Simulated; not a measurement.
# O_i (4-fold void) (+1) in a 80-atom cell of In2O3 (R-3c)

Aim: the structure, spin and electronic states of O_i (4-fold void) in In2O3 (R-3c) with charge +1. The model is a cell of 80 host atoms with 1 O put in.

Main program and level: unnamed code; plane-wave PAW DFT, r2SCAN; relaxation and single points of a defect supercell at fixed charge in a uniform background.

## Step 1: The structure

The cell holds 81 atoms: 32 In and 49 O. Its edges and angles: a = 11.607 Å, b = 11.607 Å, c = 11.607 Å, α = 56.7°, β = 56.7°, γ = 56.7°. It derives from In2O3 (space group R-3c). Nearest the centre at fractional (0.233, 0.310, 0.176): O81 at 0.00 Å, O9 at 1.93 Å, O5 at 1.93 Å, O6 at 1.93 Å, In3 at 1.93 Å, In1 at 2.49 Å, In24 at 2.53 Å, In12 at 2.69 Å. The cell carries charge +1.

Screening for the image-charge correction: ε∞ = (5.22, 5.22, 4.98), ε0 = (12.14, 12.14, 15.15), computed on the host (DFPT, PBEsol, on the r2SCAN cell), and a cell off the functional's own equilibrium shifts the ionic part.

The cell's shortest repeat is 11.0 Å.

The total moment is held at 1 μB.

## Step 2: Relaxation, r2SCAN

Each atom starts 0.05 Å or so off its site in a random direction. Forces are taken at one point at (¼, ¼, ¼). The cell holds 1 electron fewer than the neutral one, with a uniform background that keeps it neutral on the whole. The electron count is odd, so at least one spin is unpaired; this run locks the moment at 1 μB.

Input file qp1_M1.relax/input.yaml:

```yaml
crystal:
  lattice:
    - [5.50869548, 3.18044685, 9.70899349]
    - [-5.50869548, 3.18044685, 9.70899349]
    - [0.0, -6.36089361, 9.70899352]
  atoms:
    - { symbol: In, position: [0.32146711, 0.32146711, 0.32146711] }
    - { symbol: In, position: [0.42853289, 0.42853289, 0.42853289] }
    - { symbol: In, position: [0.17853289, 0.17853289, 0.17853289] }
    - { symbol: In, position: [0.07146711, 0.07146711, 0.07146711] }
    - { symbol: O, position: [0.02329444, 0.375, 0.22670556] }
    - { symbol: O, position: [0.375, 0.22670556, 0.02329444] }
    - { symbol: O, position: [0.22670556, 0.02329444, 0.375] }
    - { symbol: O, position: [0.47670556, 0.125, 0.27329444] }
    - { symbol: O, position: [0.27329444, 0.47670556, 0.125] }
    - { symbol: O, position: [0.125, 0.27329444, 0.47670556] }
    - { symbol: In, position: [0.32146711, 0.32146711, 0.82146711] }
    - { symbol: In, position: [0.42853289, 0.42853289, 0.92853289] }
    - { symbol: In, position: [0.17853289, 0.17853289, 0.67853289] }
    - { symbol: In, position: [0.07146711, 0.07146711, 0.57146711] }
    - { symbol: O, position: [0.02329444, 0.375, 0.72670556] }
    - { symbol: O, position: [0.375, 0.22670556, 0.52329444] }
    - { symbol: O, position: [0.22670556, 0.02329444, 0.875] }
    - { symbol: O, position: [0.47670556, 0.125, 0.77329444] }
    - { symbol: O, position: [0.27329444, 0.47670556, 0.625] }
    - { symbol: O, position: [0.125, 0.27329444, 0.97670556] }
    - { symbol: In, position: [0.32146711, 0.82146711, 0.32146711] }
    - { symbol: In, position: [0.42853289, 0.92853289, 0.42853289] }
    - { symbol: In, position: [0.17853289, 0.67853289, 0.17853289] }
    - { symbol: In, position: [0.07146711, 0.57146711, 0.07146711] }
    - { symbol: O, position: [0.02329444, 0.875, 0.22670556] }
    - { symbol: O, position: [0.375, 0.72670556, 0.02329444] }
    - { symbol: O, position: [0.22670556, 0.52329444, 0.375] }
    - { symbol: O, position: [0.47670556, 0.625, 0.27329444] }
    - { symbol: O, position: [0.27329444, 0.97670556, 0.125] }
    - { symbol: O, position: [0.125, 0.77329444, 0.47670556] }
    - { symbol: In, position: [0.32146711, 0.82146711, 0.82146711] }
    - { symbol: In, position: [0.42853289, 0.92853289, 0.92853289] }
    - { symbol: In, position: [0.17853289, 0.67853289, 0.67853289] }
    - { symbol: In, position: [0.07146711, 0.57146711, 0.57146711] }
    - { symbol: O, position: [0.02329444, 0.875, 0.72670556] }
    - { symbol: O, position: [0.375, 0.72670556, 0.52329444] }
    - { symbol: O, position: [0.22670556, 0.52329444, 0.875] }
    - { symbol: O, position: [0.47670556, 0.625, 0.77329444] }
    - { symbol: O, position: [0.27329444, 0.97670556, 0.625] }
    - { symbol: O, position: [0.125, 0.77329444, 0.97670556] }
    - { symbol: In, position: [0.82146711, 0.32146711, 0.32146711] }
    - { symbol: In, position: [0.92853289, 0.42853289, 0.42853289] }
    - { symbol: In, position: [0.67853289, 0.17853289, 0.17853289] }
    - { symbol: In, position: [0.57146711, 0.07146711, 0.07146711] }
    - { symbol: O, position: [0.52329444, 0.375, 0.22670556] }
    - { symbol: O, position: [0.875, 0.22670556, 0.02329444] }
    - { symbol: O, position: [0.72670556, 0.02329444, 0.375] }
    - { symbol: O, position: [0.97670556, 0.125, 0.27329444] }
    - { symbol: O, position: [0.77329444, 0.47670556, 0.125] }
    - { symbol: O, position: [0.625, 0.27329444, 0.47670556] }
    - { symbol: In, position: [0.82146711, 0.32146711, 0.82146711] }
    - { symbol: In, position: [0.92853289, 0.42853289, 0.92853289] }
    - { symbol: In, position: [0.67853289, 0.17853289, 0.67853289] }
    - { symbol: In, position: [0.57146711, 0.07146711, 0.57146711] }
    - { symbol: O, position: [0.52329444, 0.375, 0.72670556] }
    - { symbol: O, position: [0.875, 0.22670556, 0.52329444] }
    - { symbol: O, position: [0.72670556, 0.02329444, 0.875] }
    - { symbol: O, position: [0.97670556, 0.125, 0.77329444] }
    - { symbol: O, position: [0.77329444, 0.47670556, 0.625] }
    - { symbol: O, position: [0.625, 0.27329444, 0.97670556] }
    - { symbol: In, position: [0.82146711, 0.82146711, 0.32146711] }
    - { symbol: In, position: [0.92853289, 0.92853289, 0.42853289] }
    - { symbol: In, position: [0.67853289, 0.67853289, 0.17853289] }
    - { symbol: In, position: [0.57146711, 0.57146711, 0.07146711] }
    - { symbol: O, position: [0.52329444, 0.875, 0.22670556] }
    - { symbol: O, position: [0.875, 0.72670556, 0.02329444] }
    - { symbol: O, position: [0.72670556, 0.52329444, 0.375] }
    - { symbol: O, position: [0.97670556, 0.625, 0.27329444] }
    - { symbol: O, position: [0.77329444, 0.97670556, 0.125] }
    - { symbol: O, position: [0.625, 0.77329444, 0.47670556] }
    - { symbol: In, position: [0.82146711, 0.82146711, 0.82146711] }
    - { symbol: In, position: [0.92853289, 0.92853289, 0.92853289] }
    - { symbol: In, position: [0.67853289, 0.67853289, 0.67853289] }
    - { symbol: In, position: [0.57146711, 0.57146711, 0.57146711] }
    - { symbol: O, position: [0.52329444, 0.875, 0.72670556] }
    - { symbol: O, position: [0.875, 0.72670556, 0.52329444] }
    - { symbol: O, position: [0.72670556, 0.52329444, 0.875] }
    - { symbol: O, position: [0.97670556, 0.625, 0.77329444] }
    - { symbol: O, position: [0.77329444, 0.97670556, 0.625] }
    - { symbol: O, position: [0.625, 0.77329444, 0.97670556] }
    - { symbol: O, position: [0.232823, 0.310221, 0.176441] }
  host:
    repeats: [2, 2, 2]
    atoms:
      - { symbol: In, position: [0.64293421, 0.64293421, 0.64293421] }
      - { symbol: In, position: [0.85706579, 0.85706579, 0.85706579] }
      # ... 8 more atoms of the perfect host
total_charge: 1
basis:
  ecutwfc: 500
  xc_grid: 2
hamiltonian:
  xc: r2scan
  pseudopotentials: { kind: paw, paw: { folder: soft_1 } }
kpoints:
  mp_grid: { grid: [1, 1, 1], shift: [0.25, 0.25, 0.25] }
magnetization:
  spin_polarized: true
  initial_magnetization: 1
  spin_locking: { lock_magnetization: hard }
scf:
  occupations: { method: fixed }
  max_iter: 100
output:
  forces: true
  charged_corrections:
    epsilon: [5.22, 5.22, 4.98]
    static_epsilon: [12.14, 12.14, 15.15]
    defect_position: [0.232823, 0.310221, 0.176441]
relax:
  f_tol: 0.02
  max_steps: 80
  random_displacement: { amplitude: 0.05, seed: 6136 }
checkpoint:
  write: "../qp1_M1.relax.run"
  compress: false
  write_wavefunctions: true
  write_every: 100000
```

Command:

```sh
$ dft run input.yaml --threads 10 --pin off --max-ram 37683MiB --backend cuda --events-out ev --progress --plain --runs-dir out
```

Numbers of over 12 decimals in the logs are rounded to 6 here.

Log:

```text
[... repeated set-up lines and file paths are left out, and long positions are rounded to six places ...]
Warning: This run holds its total moment fixed (magnetization.spin_locking.lock_magnetization: hard) and mixes its density by anderson or broyden (scf.mixing.algorithm, typed or taken by auto). [...]
Engine: dft, x86_64-unknown-linux-gnu
Pseudopotentials: kind: paw
Pseudopotential: In, paw, valence charge 13, recommended cutoff 500 eV (meta_gga), soft_1/In.paw
Pseudopotential: O, paw, valence charge 6, recommended cutoff 500 eV (meta_gga), soft_1/O.paw
Functional definition: r2SCAN
  parameter k0 = 0.174
  parameter k1 = 0.065
  parameter a1 = 4.9479
  exchange = r2scan_x(k0 = k0, k1 = k1, a1 = a1)
  correlation = r2scan_c
device memory: the entry about to start is reckoned to put 8.9 GiB on a device that reports 78.6 GiB free
GPU FFT provider: cuFFT
GPU libraries: cuBLAS 13.8.2, cuFFT 12.4.0, cuSOLVER 12.3.4
Crystal: 81 atoms, lattice volume = 1020.616 Å³
Basis set: ecut = 500 eV, 25859 PW (Γ), exchange–correlation on 180×180×180 points (8 copies of the dense FFT grid, shifted against one another)
Bands: 436, of which v1, the nominal top of the filled ones, is band 355 counted from 1 (354 counted from 0)
Symmetry: 1 space group operations
k-points: 1
Non-local potential: In, projectors of the file, l = 0: 2, l = 1: 2, l = 2: 2, l = 3: 1
Non-local potential: O, projectors of the file, l = 0: 2, l = 1: 2, l = 2: 1
PAW form: soft (Blöchl's): semilocal exchange-correlation on the pseudo side does not see the compensation charge
PAW frozen core: In, regenerated for the run's functional (the file was generated under x = pbe(κ = 0.804, μ = 0.219515), c = pbe(β = 0.066725))
PAW frozen core: O, regenerated for the run's functional (the file was generated under x = pbe(κ = 0.804, μ = 0.219515), c = pbe(β = 0.066725))
PAW one-centre angular grid: In, 590 points (default); XC on 160 Gauss nodes
PAW one-centre angular grid: O, 302 points (default); XC on 160 Gauss nodes
Initial density: superposition of atomic densities (chi_scale 0.1, normalization cell, long waves kept (reshape's long-wave potential 0.29 eV rms))
Starting moments: Σ|m| = 1 μB on 81 of 81 sites
Initial wavefunctions: pseudopotential atomic-orbital guess
GPU buffer pool allocated for 729000 grid points (all kernels)
GPU transforms: local potential and band sums: pruned to the plane-wave sphere, on 90×90×90
Functional: x = r2scan, c = r2scan; τ floored in thin density (d = 2e-4 eV/Å³)
SCF iter   1: F=—  HF=-207474.082210 eV  |F-HF|=—  |Δ(HF+E_count)|=         —  Δρ=4.90e-2 (↑4.26e-2 ↓4.90e-2)  dr2=1.05e2  dr2_τ=1.31e0  dr2_m=5.89e-1  M=1.000 μB ∫|m|=1.065 μB  β_m=1.20  ethr=3.10e-3  ⟨swp⟩=5.0  Hψ=2520  notcnv=0  defer=158
preconditioner: auto → Resta (q_TF=auto, 2.568 Å⁻¹)  ε∞=4.0  [insulator: Δε(μ)=0.318 eV  Ē_g=17.799 eV  n_scr=294 (ndim 8)  ℏωp=30.9 eV  f_vac=0.000  ε∞_Penn≈4.0]
spin=Collinear: Resta preconditioning applied to the charge; magnetization (m = ρ↑ − ρ↓) channel mixes plain (no charge-response kernel on spin).
SCF iter   2: F=—  HF=-207464.856836 eV  |F-HF|=—  |Δ(HF+E_count)|=    9.23e0  Δρ=3.18e-2 (↑2.95e-2 ↓3.18e-2)  dr2=2.55e1  dr2_τ=5.48e-1  dr2_m=6.64e-1  M=1.000 μB ∫|m|=1.137 μB  β_m=1.20  ethr=3.10e-3  ⟨swp⟩=5.0  Hψ=1671  notcnv=0  defer=159  κ⁻¹=1.0e0(r=1)
SCF iter   3: F=—  HF=-207463.587126 eV  |F-HF|=—  |Δ(HF+E_count)|=    1.27e0  Δρ=2.06e-2 (↑2.06e-2 ↓2.05e-2)  dr2=1.19e1  dr2_τ=9.61e-2  dr2_m=3.54e-2  M=1.000 μB ∫|m|=1.191 μB  β_m=1.20  ethr=3.10e-3  ⟨swp⟩=3.0  Hψ=1664  notcnv=0  defer=159  κ⁻¹=4.8e-2(r=2)
SCF iter   4: F=—  HF=-207462.073721 eV  |F-HF|=—  |Δ(HF+E_count)|=    1.51e0  Δρ=8.74e-3 (↑8.74e-3 ↓8.62e-3)  dr2=2.03e0  dr2_τ=3.51e-2  dr2_m=5.81e-2  M=1.000 μB ∫|m|=1.243 μB  β_m=1.20  ethr=1.68e-3  ⟨swp⟩=2.5  Hψ=1662  notcnv=0  defer=159  κ⁻¹=1.3e-2(r=3)
SCF iter   5: F=—  HF=-207462.028902 eV  |F-HF|=—  |Δ(HF+E_count)|=   4.48e-2  Δρ=3.66e-3 (↑3.63e-3 ↓3.66e-3)  dr2=3.12e-1  dr2_τ=6.66e-3  dr2_m=3.13e-3  M=1.000 μB ∫|m|=1.229 μB  β_m=1.20  ethr=2.87e-4  ⟨swp⟩=2.5  Hψ=1433  notcnv=0  defer=159  κ⁻¹=2.5e-3(r=4)
SCF iter   6: F=—  HF=-207462.080548 eV  |F-HF|=—  |Δ(HF+E_count)|=   5.16e-2  Δρ=1.93e-3 (↑1.93e-3 ↓1.92e-3)  dr2=9.55e-2  dr2_τ=1.77e-3  dr2_m=8.13e-4  M=1.000 μB ∫|m|=1.241 μB  β_m=1.20  ethr=4.40e-5  ⟨swp⟩=2.5  Hψ=1662  notcnv=0  defer=159  κ⁻¹=4.2e-4(r=5)
SCF iter   7: F=—  HF=-207462.118099 eV  |F-HF|=—  |Δ(HF+E_count)|=   3.76e-2  Δρ=8.59e-4 (↑8.59e-4 ↓8.52e-4)  dr2=2.16e-2  dr2_τ=3.19e-4  dr2_m=3.87e-4  M=1.000 μB ∫|m|=1.256 μB  β_m=1.20  ethr=1.35e-5  ⟨swp⟩=2.0  Hψ=1432  notcnv=0  defer=159  κ⁻¹=1.3e-4(r=6)
SCF iter   8: F=—  HF=-207462.129735 eV  |F-HF|=—  |Δ(HF+E_count)|=   1.16e-2  Δρ=4.58e-4 (↑4.15e-4 ↓4.58e-4)  dr2=4.72e-3  dr2_τ=7.60e-5  dr2_m=1.09e-4  M=1.000 μB ∫|m|=1.270 μB  β_m=1.20  ethr=3.05e-6  ⟨swp⟩=2.0  Hψ=1432  notcnv=0  defer=159  κ⁻¹=1.9e-5(r=7)
SCF iter   9: F=—  HF=-207462.127764 eV  |F-HF|=—  |Δ(HF+E_count)|=   1.97e-3  Δρ=2.32e-4 (↑2.32e-4 ↓2.26e-4)  dr2=1.21e-3  dr2_τ=2.28e-5  dr2_m=5.90e-5  M=1.000 μB ∫|m|=1.280 μB  β_m=1.20  ethr=6.66e-7  ⟨swp⟩=2.0  Hψ=1431  notcnv=0  defer=156  κ⁻¹=7.6e-6(r=8)
[...]
relax step  10: F+E_penalty+E_count = -207466.31683379 eV  Δ(F+E_penalty+E_count) = -9.705e-3 eV  max|allowed force component| = 7.125e-2 eV/Å  Δτ_max = 0.0303 Å  (8 SCF iters, dr2 threshold 5.24e-6 eV, accepted)
relax step  11: F+E_penalty+E_count = -207466.32139527 eV  Δ(F+E_penalty+E_count) = -4.561e-3 eV  max|allowed force component| = 2.424e-2 eV/Å  Δτ_max = 0.0237 Å  (10 SCF iters, dr2 threshold 7.65e-7 eV, accepted)
[...]
relax step  12: F+E_penalty+E_count = -207466.32171621 eV  Δ(F+E_penalty+E_count) = -3.209e-4 eV  max|allowed force component| = 5.543e-3 eV/Å  Δτ_max = 0.0066 Å  (10 SCF iters, accepted)
NSCF: frozen V_eff on 1 k-points
the band table was solved once a step of the walk had ended and its energy, with any forces and stress, was formed, with the checks that follow a solve (4147 applications of the Hamiltonian). They found nothing against the state; [...]
iter 1 solved again at ethr=1.42e-12 eV; its pass at ethr=3.10e-3 eV (dr2=1.01e-8 eV) is discarded
SCF iter   1: F=—  HF=-207466.321716 eV  |F-HF|=—  |Δ(HF+E_count)|=         —  Δρ=6.49e-7 (↑5.52e-7 ↓6.49e-7)  dr2=9.55e-9  dr2_τ=2.62e-10  dr2_m=4.46e-10  M=1.000 μB ∫|m|=1.141 μB  β_m=1.20  ethr=1.42e-12  ⟨swp⟩=2.0  Hψ=3133  notcnv=0
SCF iter   2: F=-207466.321716 eV  HF=-207466.321716 eV  |F-HF|=3.64e-9  |Δ(HF+E_count)|=   3.99e-9  Δρ=4.10e-7 (↑3.97e-7 ↓4.10e-7)  dr2=4.56e-9  dr2_τ=8.24e-11  dr2_m=4.53e-11  M=1.000 μB ∫|m|=1.141 μB  ethr=1.35e-12  ⟨swp⟩=2.0  Hψ=1589  notcnv=0
SCF 13 converged in 2 iterations: F = -207466.321716 eV  dr2 = 4.56e-9
NSCF: frozen V_eff on 1 k-points
the band table was solved once a step of the walk had ended and its energy, with any forces and stress, was formed, with the checks that follow a solve (3173 applications of the Hamiltonian). They found nothing against the state; [...]
SCF converged after 2 iterations
Stability not checked: this state was not tested for a lower state beside it, because the mixer in use, unlike msr1, does not test its closes by its own steps (another_mixer; see scf.mixing.algorithm and scf.lower_state_search)
Magnetization: 1.0000 μB (355.0000 up, 354.0000 down)
Absolute magnetization: 1.1425 μB (∫|ρ↑−ρ↓|, with the PAW one-centre terms)
Spin contamination: 0.0050 ħ² per cell (⟨S²⟩ above its minimum at these occupations)
Per-site moments (μB) at R_I (Å): [(-9.440014939240795e-5, 0.877963), (6.837421955479707e-5, 0.877030), (0.000683989, 0.871936), [... 78 left out ...]
Free energy (F): -207466.321716 eV
Harris-Foulkes:  -207466.321716 eV  (|F-HF|=3.64e-9)
Internal energy: -207466.321716 eV  (E = F + TS)
E sigma→0 (E₀):  -207466.321716 eV
Fermi energy:    8.686332 (↑ 8.584145, ↓ 8.686332) eV
--- Per-component energies (eV) ---
  E_band       = -181.530891
  E_kinetic    = 15367.257368
  E_local      = -45194.741155  (includes V_loc(G=0)·N_el)
  E_nonlocal   = 13112.487269
  E_hartree    = 17790.518486
  E_xc         = -7623.980881
  E_vxc        = -7935.845202  (∫ρ·V_xc dr)
  E_paw        = -143781.876946  (= ΣΔE_a)
  E_vpaw       = -11623.254320  (= ΣTr[D̂ρ^β])
  E_aug_tail   = 0.009884  (compensation charges beyond the density's cutoff)
  E_vtau       = 511.518248  (kinetic-family band-sum trace: ∫τ·v_τ [+ j·A + Jᵃ·Aᵃ] dr)
  E_ewald      = -57165.328212
  E_core_change = 29.332471  (= ΣΔE_core)
  E_smearing   = -0.000000  (= −TS)
  E_closure    = 0.000000  (closes the sum)
  E_deformation_potential = 17.778570  (in the stress; not in F)
  Σ components = -207466.321716   (vs F -207466.321716, Δ=0.00e0)
--- Forces (eV/Å), atoms counted from 1 ---
  atom   1  In    -0.00352784     0.00042142     0.00193511
  atom   2  In    -0.00046387     0.00061629     0.00013796
  atom   3  In     0.00334633     0.00018473     0.00076057
  [... 1 atom left out ...]
  atom   5  O      0.00105450     0.00025034     0.00016288
  atom   6  O      0.00557092    -0.00187161     0.00011130
  [... 1 atom left out ...]
  atom   8  O     -0.00196803     0.00239078    -0.00545114
  atom   9  O     -0.00471964    -0.00147718     0.00506752
  atom  10  O     -0.00054098    -0.00028082     0.00055448
  [... 1 atom left out ...]
  atom  12  In    -0.00080812    -0.00031404     0.00170693
  [... 11 atoms left out ...]
  atom  24  In    -0.00156688     0.00029172     0.00113320
  [... 56 atoms left out ...]
  atom  81  O     -0.00265994    -0.00016596     0.00277235
  max |Σ_I F_I| component: 5.44e-4 eV/Å
--- Charged-cell corrections in eV (Makov–Payne, q = +1.000 e, ε = [12.140, 12.140, 15.150]) ---
  F (periodic)     = -207466.321716  (uncorrected; the corrections below are reported, never added to it)
  E_corr1          = +0.158000  (monopole, q²α_M/2ε̄L, of the cell on which ε is isotropic)
  F Makov-Payne    = -207466.163717  (F + E_corr1; no measured alignment; for a localised charge, not one spread in a band: unchecked)
  no potential alignment in this run, which stands beside a crystal: run the host's input off dft write-host-input, and read the two finished runs by dft place-levels (neither reads a slab, a wire or a sheet, whose cell leaves a vacuum)
--- Band table (eV) ---
  k-point 0 ↑: bands = ["-16.2009", "-9.8798", "-9.6252", "-9.5715", [... 428 left out ...] "19.7773", "19.9236", "19.9967", "20.0609"]
  k-point 0 ↓: bands = ["-15.6055", "-9.8724", "-9.6169", "-9.5652", [... 428 left out ...] "19.7994", "19.9268", "20.0017", "20.0671"]
--- Relaxed structure (12 steps of the walk, 12 accepted, 0 SCFs on fresh bases) ---
  F+E_penalty+E_count = -207466.32171621 eV   max|allowed force component| = 5.543e-3 eV/Å
  atoms:
    - { symbol: In, position: [0.322099, 0.320528, 0.320886] }
    - { symbol: In, position: [0.425977, 0.431840, 0.425311] }
    - { symbol: In, position: [0.149245, 0.175490, 0.195813] }
    [... 1 atom left out ...]
    - { symbol: O, position: [0.012655, 0.378540, 0.230659] }
    - { symbol: O, position: [0.412423, 0.165449, 0.002390] }
    [... 1 atom left out ...]
    - { symbol: O, position: [0.483242, 0.121345, 0.275383] }
    - { symbol: O, position: [0.273989, 0.479591, 0.124719] }
    - { symbol: O, position: [0.124367, 0.274785, 0.474538] }
    [... 1 atom left out ...]
    - { symbol: In, position: [0.432171, 0.441157, 0.925281] }
    [... 11 atoms left out ...]
    - { symbol: In, position: [0.071017, 0.569033, 0.074066] }
    [... 56 atoms left out ...]
    - { symbol: O, position: [0.334467, 0.249587, 0.087974] }
```

Elapsed: 27 s, on 1 × NVIDIA H100 80GB HBM3 with 10 threads of AMD EPYC 7R13 (Zen 3), shared host; peak memory 3 GiB; 61 s of CPU time.

Relaxation path:

```tsv
step	energy less that of the first step (eV)	largest force component (eV/Å)
1	0.0000	5.2439
2	-2.1344	1.0730
3	-2.8479	1.3361
4	-3.4030	1.4256
5	-3.4894	2.7005
6	-3.9089	0.4849
7	-4.0609	0.4969
8	-4.1134	0.1958
9	-4.1405	0.1836
10	-4.1502	0.0713
11	-4.1547	0.0242
12	-4.1551	0.0055
```

The atoms that moved most (Å, from the sites as typed, ahead of the random displacement, the mean shift of all atoms taken out):

```tsv
atom	dx	dy	dz	length
O81	0.892	0.693	-0.460	1.220
O6	0.541	0.057	-0.434	0.696
In3	-0.147	-0.212	-0.146	0.296
In44	0.220	-0.001	0.169	0.277
O48	-0.132	-0.056	-0.100	0.175
O69	0.079	0.066	0.122	0.160
In12	-0.052	0.073	0.127	0.155
In11	-0.072	0.060	-0.106	0.142
```

The largest force component ends at 0.0055 eV/Å, within the tolerance of 0.02 eV/Å. The energy fell by 4.16 eV, counted from the randomly displaced start.

Neighbours of O81 at the end:

```tsv
atom	distance (Å)
O6	1.366
In3	2.195
In12	2.366
O9	2.582
In44	2.592
O8	2.770
O37	2.788
In11	2.927
O5	2.952
O60	2.967
```

Among the atoms that came to bonding distance: O6–O81 1.37 Å (from 1.93).

(Part 1 of 2 ends here.)

[Logs are printed without paths, hosts, clocks, repeated set-up lines and the standing remarks that a program may print on its own settings, such as how far it seeks lower states.]

[Hosts, paths, dates, database ids (printed as entryN), source tags and the programs' standing remarks are cut or masked in the printed files.]

[A defect's name tells the site on which it was built; relaxed atoms can leave that site.]

[For some hosts the program warned that the k-mesh of the response run may be too coarse for force constants and the static dielectric constant; such warnings are not shown here.]
